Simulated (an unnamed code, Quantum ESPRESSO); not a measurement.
## SiSe2 (model structure) sheet: optical absorption

Aim: how much light one layer of SiSe2 (model structure) absorbs, and at which energies. The cell was made here by substitution or stacking, whether or not such a phase is known. The cell is first relaxed with the unnamed code.

Main program and level: Quantum ESPRESSO 7.5; DFT, PBE, plane waves with norm-conserving potentials (PseudoDojo), scalar-relativistic, independent-particle optical response without local fields and without the non-local commutator.

Report form: the programs' logs are mostly left out.

**1. Set-up**

The cell holds 3 atoms: 2 Se and 1 Si. Its edges and angles: a = 3.558 Å, b = 3.558 Å, c = 29.505 Å, α = 90.0°, β = 90.0°, γ = 120.0°. All Sn replaced by Si in a single layer of SnSe2. Vacuum lies along c. The height across the vacuum is the one that the program set for its solve, not the one typed.

**2. Relaxation**

Spectra hang on bond lengths, so the cell is first brought to its minimum.

This step: DFT, PBE, plane-wave PAW, default files, scalar-relativistic, relaxation (unnamed code).

input.yaml

```yaml
crystal:
  lattice:
    - [3.5576036888, 2.9e-09, 0.0]
    - [-1.7788018469, 3.0809751696, 0.0]
    - [0.0, 0.0, 19.055728]
  atoms:
    - { symbol: Se, position: [0.3333333333, 0.6666666667, 0.42515242] }
    - { symbol: Se, position: [0.6666666667, 0.3333333333, 0.57484758] }
    - { symbol: Si, position: [0.0, 0.0, 0.5] }
  periodic: [true, true, false]
kpoints:
  mp_grid: { grid: [7, 7, 1] }
scf:
  occupations: { method: fermi_dirac, width: 0.05 }
hamiltonian:
  xc: pbe
output:
  forces: true
  stress: true
relax:
  f_tol: 0.02
  max_steps: 50
  cell: {}
```

On the command line:

```bash
$ dft run input.yaml --threads 4 --pin off --max-ram 8192MiB --backend cpu --events-out ev --progress --plain --runs-dir out
```

Run time: 3.9 s. Hardware: 4 threads of Intel Xeon 6975P-C (Granite Rapids), shared host; peak memory 0.65 GiB; 13 s of CPU time.

With the open boundary the program solves in a cell lengthened to 29.5 Å along the normal; volumes below are of that cell.

Step by step:

```tsv
step	energy less that of the first step (eV)	largest force component (eV/Å)	volume (Å³)
1	0.0000	0.0109	323.40
2	-0.0080	0.2705	313.86
3	0.0169	0.5774	308.80
4	-0.0138	0.0076	315.06
5	-0.0138	0.0004	314.76
6*	-0.0137	0.0004	314.76
```

Relaxation steps marked * repeat the geometry before them on a plane-wave basis chosen anew for their cell, so energy and pressure can jump there. Relaxation step 3 was tried and not accepted.

Forces are held to the 12 operations that the run works with; a distortion that breaks them can't arise in this run.

```tsv
cell as run	before	after	change
a (Å)	3.558	3.510	-1.3 %
b (Å)	3.558	3.510	-1.3 %
```

Final coordinates:

```
Se Si
1.0
     3.50973    0.00000    0.00000
    -1.75486    3.03951    0.00000
     0.00000    0.00000   29.50510
Se Si
2 1
Cartesian
  0.0000 2.0263 8.0924
  1.7549 1.0132 10.9633
  0.0000 0.0000 9.5279
```

The relaxation ends with a largest force component of 3.8e-4 eV/Å.

**3. Ground state**

First the ground state: is it a metal or has it a gap?

This step: DFT, PBE, plane waves with norm-conserving potentials (PseudoDojo), scalar-relativistic, ground state (Quantum ESPRESSO 7.5).

The cell differs from the one that the last finished run ended in (c 29.505 → 19.056 Å).

scf.in

```
&control
  calculation = 'scf'
  prefix = 'x'
  outdir = './tmp'
  pseudo_dir = './'
  verbosity = 'high'
/
&system
  ibrav = 0
  nat = 3
  ntyp = 2
  ecutwfc = 70
  occupations = 'smearing'
  smearing = 'fd'
  degauss = 0.003675
  nbnd = 22
/
&electrons
  conv_thr = 1e-09
  electron_maxstep = 100
/
ATOMIC_SPECIES
  Se 1.0 Se.upf
  Si 1.0 Si.upf
CELL_PARAMETERS angstrom
  3.509725550719 0.000000002864 0.000000000000
  -1.754862777840 3.039511485802 0.000000000000
  0.000000000000 0.000000000000 19.055728000000
ATOMIC_POSITIONS crystal
  Se 0.333333333333 0.666666666667 0.424672191800
  Se 0.666666666667 0.333333333333 0.575327808200
  Si 1.000000000000 0.000000000000 0.500000000000
K_POINTS automatic
  7 7 1 0 0 0
```

On the command line:

```bash
$ mpirun -n 4 pw.x -nk 4 -in scf.in
```

This step gave:

| Item | Value |
| --- | --- |
| total energy | -493.5 Ry |
| gap on the k-mesh | 0.6146 eV |
| direct gap on the mesh | 1.179 eV |

There is a gap, 0.61 eV on this mesh (points off the mesh can give less), so no carriers' term is needed.

**4. Ground state with the final occupations**

With the gap or the metal settled, the ground state is repeated with the fitting occupations, and the later steps take its density.

scf.in: that of step 3 with these lines changed.

```diff
@@ -12,6 +12,3 @@
   ecutwfc = 70
-  occupations = 'smearing'
-  smearing = 'fd'
-  degauss = 0.003675
-  nbnd = 22
+  occupations = 'fixed'
 /
```

On the command line:

```bash
$ mpirun -n 4 pw.x -nk 4 -in scf.in
```

**5. Bands on the whole mesh, 18×18×1**

The response needs many more empty bands than the density does.

This step: DFT, PBE, plane waves with norm-conserving potentials (PseudoDojo), scalar-relativistic, bands at fixed density (Quantum ESPRESSO 7.5).

nscf.in, as its differences from scf.in of step 4:

```diff
@@ -1,3 +1,3 @@
 &control
-  calculation = 'scf'
+  calculation = 'nscf'
   prefix = 'x'
@@ -5,3 +5,2 @@
   pseudo_dir = './'
-  verbosity = 'high'
 /
@@ -13,2 +12,5 @@
   occupations = 'fixed'
+  nbnd = 49
+  nosym = .true.
+  noinv = .true.
 /
@@ -17,2 +19,3 @@
   electron_maxstep = 100
+  diago_full_acc = .true.
 /
@@ -30,2 +33,2 @@
 K_POINTS automatic
-  7 7 1 0 0 0
+  18 18 1 0 0 0
```

On the command line:

```bash
$ mpirun -n 4 pw.x -nk 4 -in nscf.in
```

**6. Dielectric function**

The spectrum is a sum over vertical transitions between filled and empty bands at the fixed density, so many empty bands are needed.

This step: DFT, PBE, plane waves with norm-conserving potentials (PseudoDojo), scalar-relativistic, independent-particle optical response without local fields and without the non-local commutator (Quantum ESPRESSO 7.5).

epsilon.in

```
&inputpp
  prefix = 'x'
  outdir = './tmp'
  calculation = 'eps'
/
&energy_grid
  smeartype = 'gauss'
  intersmear = 0.4
  wmin = 0.0
  wmax = 15
  nw = 500
/
```

On the command line:

```bash
$ mpirun -n 4 epsilon.x -nk 4 -in epsilon.in
```

Read-outs, printed or worked out from the files:

- static polarisability along x: 5.055 Å

Sum at mesh points, not converged in k; values under the direct gap are tails of Lorentzian lines. The absorbance of the free sheet, E ∥ x or y by photon energy; read off at these points:

```tsv
photon energy (eV)	absorbance of the free sheet, E ∥ x or y (%)
0.00	0
0.50	0.0278
1.00	0.186
1.50	0.799
2.00	1.66
2.50	2.99
3.00	6.00
3.50	12.0
4.00	18.1
4.50	16.5
5.00	20.0
5.17	20.5
5.50	16.7
5.92	18.5
6.00	18.1
6.50	15.7
7.00	11.6
7.50	11.3
8.00	10.9
8.50	9.64
9.00	8.52
9.50	7.15
10.00	5.59
10.50	4.48
11.00	4.66
11.50	4.30
12.00	4.47
12.50	3.95
13.00	3.77
13.50	3.39
14.00	3.59
14.50	3.06
15.00	2.34
```

Sum at mesh points, not converged in k; values under the direct gap are tails of Lorentzian lines. Table of Im polarisability per area, E ∥ x or y by photon energy; read off at these points:

photon energy (eV), Im polarisability per area, E ∥ x or y (Å) and a bar:
```
     0.00       0.00 
     0.50       0.09 
     1.00       0.29 #
     1.50       0.84 ###
     2.00       1.32 ####
     2.50       1.94 #######
     3.00       3.36 ###########
     3.50       6.19 #####################
     3.94       8.93 ##############################
     4.00       8.83 ##############################
     4.50       6.98 #######################
     4.90       8.09 ###########################
     5.00       7.99 ###########################
     5.50       5.80 ###################
     6.00       5.85 ####################
     6.50       4.56 ###############
     7.00       2.97 ##########
     7.50       2.69 #########
     8.00       2.42 ########
     8.50       1.98 #######
     9.00       1.63 #####
     9.50       1.28 ####
    10.00       0.93 ###
    10.50       0.70 ##
    11.00       0.70 ##
    11.50       0.62 ##
    12.00       0.61 ##
    12.50       0.52 ##
    13.00       0.47 ##
    13.50       0.41 #
    14.00       0.42 #
    14.50       0.34 #
    15.00       0.25 #
```

The absorbance of the free sheet, E ∥ x or y has its highest peak at 5.17 eV. 

**7. Results**

```
static polarisability along x : 5.05 Å
```

**Reading.** At this level (PBE, independent particles) the SiSe2 sheet has a static in-plane polarisability of 5.05 Å and absorbs 2.3 % of green light at normal incidence. Excitons and phonon-assisted transitions are missing, and so are local fields; PBE gaps are as a rule too small, which pulls the onset down and the polarisability up. epsilon.x leaves out the commutator of the non-local potential, so its intensities are off, as a rule too high. In the base run the cell is 19.1 Å high, and the in-plane polarisability is (ε − 1) times that height over 4π; a run in another cell uses its own height. The sum runs over mesh points 0.11 Å⁻¹ apart with no interpolation, so peaks are partly noise of the mesh; over so small a direct gap single mesh points weigh heavily, so ε∞, n and their changes from run to run can be far off.

[Machine, clock, banner and «Message from routine» lines are left out of the logs.]

[Logs are printed without paths, hosts, clocks, repeated set-up lines and the standing remarks that a program may print on its own settings, such as how far it seeks lower states.]

[Hosts, paths, dates, database ids (printed as entryN), source tags and the programs' standing remarks are cut or masked in the printed files.]
